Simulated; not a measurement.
## H_O (+1) in a 128-atom cell of MgO (Fm-3m)

Aim: the structure, spin and electronic states of H_O in MgO (Fm-3m) with charge +1. The model is a cell of 128 host atoms with 1 O taken out and 1 H put in.

Method: plane-wave PAW DFT, PBEsol; relaxation and single points of a defect supercell at fixed charge in a uniform background.

### Step 1. Starting point

The cell holds 128 atoms: 64 Mg, 63 O and 1 H. Cell: a = 11.920 Å, b = 11.920 Å, c = 11.920 Å, α = 60.0°, β = 60.0°, γ = 60.0°. It derives from MgO (space group Fm-3m). Nearest the centre at fractional (0.375, 0.625, 0.375): H52 at 0.00 Å, Mg53 at 2.11 Å, Mg91 at 2.11 Å, Mg85 at 2.11 Å, Mg83 at 2.11 Å, Mg59 at 2.11 Å, Mg61 at 2.11 Å, O22 at 2.98 Å. The cell carries charge +1.

Screening for the image-charge correction: ε∞ = 3.25, ε0 = 10.37, from a response run on this crystal (DFPT, PBEsol) at that run's own cell.

The cell's shortest repeat is 11.9 Å.

### Step 2. Geometry, PBEsol

Each atom starts 0.05 Å or so off its site in a random direction: a symmetric start keeps its symmetry, and would miss off-centre moves and Jahn–Teller distortions. Forces are taken at the zone centre alone. The cell holds 1 electron fewer than the neutral one, with a uniform background that keeps it neutral on the whole.

qp1.relax_smeared/input.yaml

```yaml
crystal:
  lattice:
    - [0.0, 2.1072019, 2.1072019]
    - [2.1072019, 0.0, 2.1072019]
    - [2.1072019, 2.1072019, 0.0]
  atoms:
    - { symbol: Mg, position: [0.0, 0.0, 0.0] }
    - { symbol: O, position: [0.5, 0.5, 0.5] }
  supercell: [4, 4, 4]
  defects: [{ substitution: { at: 51, symbol: H } }]
total_charge: 1
basis:
  ecutwfc: 420
  xc_grid: 2
hamiltonian:
  xc: pbesol
kpoints:
  mp_grid: { grid: [1, 1, 1] }
scf:
  occupations: { method: fermi_dirac, width: 0.01 }
  max_iter: 80
output:
  forces: true
  charged_corrections: { epsilon: 3.25, static_epsilon: 10.37 }
relax:
  f_tol: 0.01
  max_steps: 80
  random_displacement: { amplitude: 0.05, seed: 7 }
checkpoint:
  write: "../qp1.relax_smeared.run"
  compress: false
  write_wavefunctions: true
  write_every: 100000
```

Run with:

```sh
> dft run input.yaml --threads 4 --pin off --max-ram 14131MiB --backend cpu --events-out ev --progress --plain --runs-dir out
```

Numbers of over 12 decimals in the logs are rounded to 6 here.

The log of the run:

```text
[... repeated set-up lines and file paths are left out, and long positions are rounded to six places ...]
Engine: dft, aarch64-unknown-linux-gnu
Pseudopotentials: kind: paw
Pseudopotential: Mg, paw, valence charge 10, recommended cutoff 420 eV (normal), Mg.paw
Pseudopotential: O, paw, valence charge 6, recommended cutoff 420 eV (normal), O.paw
Pseudopotential: H, paw, valence charge 1, recommended cutoff 420 eV (normal), H.paw
Functional definition: PBEsol
  exchange = pbesol_x
  correlation = pbesol_c
Crystal: 128 atoms, lattice volume = 1197.646 Å³
Basis set: ecut = 420 eV, 23409 PW (Γ), exchange–correlation on 160×160×160 points (8 copies of the dense FFT grid, shifted against one another)
Bands: 637, of which v1, the nominal top of the filled ones, is band 509 counted from 1 (508 counted from 0)
Symmetry: 1 space group operations
k-points: 1
Non-local potential: Mg, projectors of the file, l = 0: 3, l = 1: 2, l = 2: 1
Non-local potential: O, projectors of the file, l = 0: 2, l = 1: 2, l = 2: 1
Non-local potential: H, projectors of the file, l = 0: 2, l = 1: 1
PAW form: soft (Blöchl's): semilocal exchange-correlation on the pseudo side does not see the compensation charge
PAW frozen core: Mg, regenerated for the run's functional, and the local potential with it (the file was generated under x = pbe(κ = 0.804, μ = 0.219515), c = pbe(β = 0.066725))
PAW frozen core: O, regenerated for the run's functional, and the local potential with it (the file was generated under x = pbe(κ = 0.804, μ = 0.219515), c = pbe(β = 0.066725))
PAW one-centre angular grid: Mg, 110 points (default); XC on 64 Gauss nodes
PAW one-centre angular grid: O, 110 points (default); XC on 64 Gauss nodes
PAW one-centre angular grid: H, 110 points (default); XC on 64 Gauss nodes
Initial density: superposition of atomic densities (neutral atoms scaled as one to the charged cell's electrons: chi_scale 0, normalization atom), corrected by the library's trained network
Initial wavefunctions: pseudopotential atomic-orbital guess
Functional: x = pbesol(κ = 0.804, μ = 0.123457), c = pbesol(β = 0.046)
SCF iter   1: F=—  HF=-157915.564167 eV  |F-HF|=—  |Δ(HF+E_count)|=         —  Δρ=1.24e-2  dr2=1.77e0  ethr=1.77e-3  ⟨swp⟩=6.0  Hψ=2712  notcnv=0  defer=55
preconditioner: auto → Resta (q_TF=auto, 2.655 Å⁻¹)  ε∞=3.4  [insulator: Δε(μ)=4.424 eV  Ē_g=15.515 eV  σ=0.010 eV  W_gap=1.00  n_scr=338 (ndim 8)  ℏωp=24.1 eV  f_vac=0.000  D(μ)=0.00/eV (n_scr^D=0)  ε∞_Penn≈3.4]
SCF iter   2: F=—  HF=-157915.103113 eV  |F-HF|=—  |Δ(HF+E_count)|=   4.61e-1  Δρ=4.16e-3  dr2=3.27e-1  ethr=1.74e-4  ⟨swp⟩=2.0  Hψ=809  notcnv=0  defer=124
SCF iter   3: F=—  HF=-157915.009342 eV  |F-HF|=—  |Δ(HF+E_count)|=   9.38e-2  Δρ=1.07e-3  dr2=2.91e-2  ethr=3.21e-5  ⟨swp⟩=3.0  Hψ=770  notcnv=0  defer=124
SCF iter   4: F=—  HF=-157914.999387 eV  |F-HF|=—  |Δ(HF+E_count)|=   9.95e-3  Δρ=3.19e-4  dr2=1.35e-3  ethr=2.86e-6  ⟨swp⟩=2.0  Hψ=1182  notcnv=0  defer=124
SCF iter   5: F=—  HF=-157914.999867 eV  |F-HF|=—  |Δ(HF+E_count)|=   4.79e-4  Δρ=1.25e-4  dr2=1.84e-4  ethr=1.33e-7  ⟨swp⟩=2.0  Hψ=766  notcnv=0  defer=124
SCF iter   6: F=—  HF=-157914.999805 eV  |F-HF|=—  |Δ(HF+E_count)|=   6.18e-5  Δρ=3.97e-5  dr2=1.84e-5  ethr=1.81e-8  ⟨swp⟩=2.0  Hψ=940  notcnv=0  defer=124
SCF iter   7: F=-157914.999799 eV  HF=-157914.999800 eV  |F-HF|=7.46e-7  |Δ(HF+E_count)|=   5.00e-6  Δρ=9.99e-6  dr2=1.01e-6  ethr=2.46e-10  ⟨swp⟩=4.0  Hψ=2086  notcnv=0
SCF 1 converged in 7 iterations: F = -157914.999799 eV  dr2 = 1.01e-6
  greatest PAW one-centre occupation: 1.000 electrons in one spin orbital (limit 2), on the Mg atom at site 24 (counted from 0), in its partial waves of l = 0
relax step   1: F+E_penalty+E_count = -157914.99979904 eV  Δ(F+E_penalty+E_count) = +0.000e0 eV  max|allowed force component| = 2.195e0 eV/Å  Δτ_max = 0.0000 Å  (7 SCF iters, dr2 threshold 2.50e-6 eV, accepted)
[... the SCF cycles and remarks between the steps are left out from here to the last step ...]
relax step   2: F+E_penalty+E_count = -157917.17362615 eV  Δ(F+E_penalty+E_count) = -2.174e0 eV  max|allowed force component| = 7.397e-1 eV/Å  Δτ_max = 0.1267 Å  (6 SCF iters, dr2 threshold 1.00e-4 eV, accepted)
relax step   3: F+E_penalty+E_count = -157917.92317673 eV  Δ(F+E_penalty+E_count) = -7.496e-1 eV  max|allowed force component| = 3.864e-2 eV/Å  Δτ_max = 0.0626 Å  (6 SCF iters, dr2 threshold 3.42e-5 eV, accepted)
SCF iter   1: F=—  HF=-157917.924193 eV  |F-HF|=—  |Δ(HF+E_count)|=         —  Δρ=3.16e-4  dr2=7.80e-4  ethr=8.24e-7  ⟨swp⟩=4.0  Hψ=1284  notcnv=0  defer=124
SCF iter   2: F=—  HF=-157917.924042 eV  |F-HF|=—  |Δ(HF+E_count)|=   1.51e-4  Δρ=1.70e-4  dr2=2.38e-4  ethr=7.66e-8  ⟨swp⟩=1.0  Hψ=733  notcnv=0  defer=124
SCF iter   3: F=—  HF=-157917.923996 eV  |F-HF|=—  |Δ(HF+E_count)|=   4.57e-5  Δρ=1.42e-5  dr2=1.99e-6  ethr=2.34e-8  ⟨swp⟩=2.0  Hψ=940  notcnv=0  defer=124
SCF iter   4: F=—  HF=-157917.924485 eV  |F-HF|=—  |Δ(HF+E_count)|=   4.89e-4  Δρ=4.71e-6  dr2=2.23e-7  ethr=1.96e-10  ⟨swp⟩=2.0  Hψ=1022  notcnv=0  defer=124
iter 5 did not close the SCF: its close was put off for the readings that it lacked (scf_convergence_deferred on its scf_iter line)
SCF iter   5: F=-157917.924485 eV  HF=-157917.924485 eV  |F-HF|=1.60e-8  |Δ(HF+E_count)|=   2.29e-8  Δρ=1.16e-6  dr2=2.03e-8  ethr=2.19e-11  ⟨swp⟩=2.0  Hψ=968  notcnv=0  defer=124
SCF iter   6: F=-157917.924485 eV  HF=-157917.924485 eV  |F-HF|=1.54e-9  |Δ(HF+E_count)|=   5.03e-9  Δρ=3.24e-7  dr2=2.31e-9  ethr=2.00e-12  ⟨swp⟩=2.0  Hψ=1656  notcnv=0
SCF 4 converged in 6 iterations: F = -157917.924485 eV  dr2 = 2.31e-9
relax step   4: F+E_penalty+E_count = -157917.92448546 eV  Δ(F+E_penalty+E_count) = -1.309e-3 eV  max|allowed force component| = 1.239e-3 eV/Å  Δτ_max = 0.0033 Å  (6 SCF iters, accepted)
NSCF: frozen V_eff on 1 k-points
the band table was solved once a step of the walk had ended and its energy, with any forces and stress, was formed, with the checks that follow a solve (2230 applications of the Hamiltonian). They found nothing against the state; [...]
SCF converged after 6 iterations
Free energy (F): -157917.924485 eV
Harris-Foulkes:  -157917.924485 eV  (|F-HF|=1.54e-9)
Internal energy: -157917.924485 eV  (E = F + TS)
E sigma→0 (E₀):  -157917.924485 eV
Fermi energy:    10.321215 eV
--- Per-component energies (eV) ---
  E_band       = -18763.556868
  E_kinetic    = 16142.874399
  E_local      = -102920.501374  (includes V_loc(G=0)·N_el)
  E_nonlocal   = 9151.362968
  E_hartree    = 35611.965482
  E_xc         = -6575.247464
  E_vxc        = -8472.501924  (∫ρ·V_xc dr)
  E_paw        = -27566.785683  (= ΣΔE_a)
  E_vpaw       = -3888.879634  (= ΣTr[D̂ρ^β])
  E_aug_tail   = 0.157250  (compensation charges beyond the density's cutoff)
  E_ewald      = -81767.740387
  E_core_change = 5.990323  (= ΣΔE_core)
  E_smearing   = -0.000000  (= −TS)
  E_closure    = 0.000000  (closes the sum)
  E_deformation_potential = 18.264763  (in the stress; not in F)
  Σ components = -157917.924485   (vs F -157917.924485, Δ=0.00e0)
--- Forces (eV/Å), atoms counted from 1 ---
  atom   1  Mg    -0.00021637    -0.00012443    -0.00032654
  atom   2  O      0.00030802    -0.00008661     0.00046651
  [... 49 atoms left out ...]
  atom  52  H      0.00035160    -0.00017428    -0.00017182
  atom  53  Mg     0.00008587    -0.00005391     0.00021599
  atom  54  O     -0.00013459    -0.00061093     0.00006305
  [... 4 atoms left out ...]
  atom  59  Mg    -0.00005933     0.00123852     0.00018676
  atom  60  O     -0.00033880     0.00013755    -0.00051399
  atom  61  Mg    -0.00012863    -0.00008278     0.00022385
  [... 21 atoms left out ...]
  atom  83  Mg     0.00031920    -0.00040848     0.00005654
  atom  84  O      0.00007463     0.00009851    -0.00075605
  atom  85  Mg     0.00019015    -0.00021617     0.00005024
  [... 5 atoms left out ...]
  atom  91  Mg     0.00029577     0.00055176    -0.00000465
  [... 37 atoms left out ...]
  max |Σ_I F_I| component: 6.07e-6 eV/Å
--- Charged-cell corrections in eV (Makov–Payne, q = +1.000 e, ε = 10.370) ---
  F (periodic)     = -157917.924485  (uncorrected; the corrections below are reported, never added to it)
  E_corr1          = +0.188831  (monopole, q²α_M/2εL)
  F Makov-Payne    = -157917.735655  (F + E_corr1; no measured alignment; for a localised charge, not one spread in a band: unchecked)
  no potential alignment in this run, which stands beside a crystal: run the host's input off dft write-host-input, and read the two finished runs by dft place-levels (neither reads a slab, a wire or a sheet, whose cell leaves a vacuum)
--- Band table (eV) ---
  k-point 0: bands = ["-64.1720", "-64.1704", "-64.1703", "-64.1703", [... 629 left out ...] "20.3341", "20.3998", "20.4070", "20.4070"]
--- Relaxed structure (4 steps of the walk, 4 accepted, 0 SCFs on fresh bases) ---
  F+E_penalty+E_count = -157917.92448546 eV   max|allowed force component| = 1.239e-3 eV/Å
  atoms:
    - { symbol: Mg, position: [-0.000404, 0.000467, -0.000321] }
    - { symbol: O, position: [0.125150, 0.124537, 0.125233] }
    [... 49 atoms left out ...]
    - { symbol: H, position: [0.374973, 0.625088, 0.375038] }
    - { symbol: Mg, position: [0.244166, 0.494303, 0.505836] }
    - { symbol: O, position: [0.374962, 0.625092, 0.622242] }
    [... 4 atoms left out ...]
    - { symbol: Mg, position: [0.244156, 0.755898, 0.244245] }
    - { symbol: O, position: [0.374959, 0.872296, 0.375042] }
    - { symbol: Mg, position: [0.244163, 0.755889, 0.505838] }
    [... 21 atoms left out ...]
    - { symbol: Mg, position: [0.505754, 0.494301, 0.244255] }
    - { symbol: O, position: [0.622158, 0.625100, 0.375038] }
    - { symbol: Mg, position: [0.505756, 0.494300, 0.505835] }
    [... 5 atoms left out ...]
    - { symbol: Mg, position: [0.505750, 0.755893, 0.244243] }
    [... 37 atoms left out ...]
```

Run time: 96 s. Hardware: 4 threads of Arm Neoverse V1, shared host; peak memory 2.5 GiB; 5.9 min of CPU time.

The steps of the relaxation:

| step | energy less that of the first step (eV) | largest force component (eV/Å) |
| --- | --- | --- |
| 1 | 0.0000 | 2.1949 |
| 2 | -2.1738 | 0.7397 |
| 3 | -2.9234 | 0.0386 |
| 4 | -2.9247 | 0.0012 |

The atoms that moved most (Å, from the sites as typed, ahead of the random displacement):

| atom | dx | dy | dz | length |
| --- | --- | --- | --- | --- |
| Mg59 | 0.000 | -0.098 | 0.000 | 0.098 |
| Mg85 | 0.000 | 0.098 | 0.000 | 0.098 |
| Mg53 | 0.000 | 0.000 | -0.098 | 0.098 |
| Mg91 | 0.000 | 0.000 | 0.098 | 0.098 |
| Mg83 | -0.098 | 0.000 | 0.000 | 0.098 |
| Mg61 | 0.098 | 0.000 | 0.000 | 0.098 |
| O28 | -0.024 | 0.024 | 0.000 | 0.033 |
| O54 | -0.024 | -0.024 | 0.000 | 0.033 |

The largest force component ends at 0.0012 eV/Å, within the tolerance of 0.01 eV/Å. The energy fell by 2.92 eV, counted from the randomly displaced start.

Neighbours of H52 at the end:

| atom | distance (Å) |
| --- | --- |
| Mg83 | 2.205 |
| Mg85 | 2.205 |
| Mg91 | 2.205 |
| Mg53 | 2.205 |
| Mg61 | 2.205 |
| Mg59 | 2.205 |
| O76 | 2.947 |
| O82 | 2.947 |
| O84 | 2.947 |
| O44 | 2.947 |
| O50 | 2.947 |
| O54 | 2.947 |
| O46 | 2.947 |
| O58 | 2.947 |
| O60 | 2.947 |
| O20 | 2.947 |

(Continued in part 2 of 2.)

[Logs are printed without paths, hosts, clocks, repeated set-up lines and the standing remarks that a program may print on its own settings, such as how far it seeks lower states.]

[Hosts, paths, dates, database ids (printed as entryN), source tags and the programs' standing remarks are cut or masked in the printed files.]

[A defect's name tells the site on which it was built; relaxed atoms can leave that site.]

[For some hosts the program warned that the k-mesh of the response run may be too coarse for force constants and the static dielectric constant; such warnings are not shown here.]
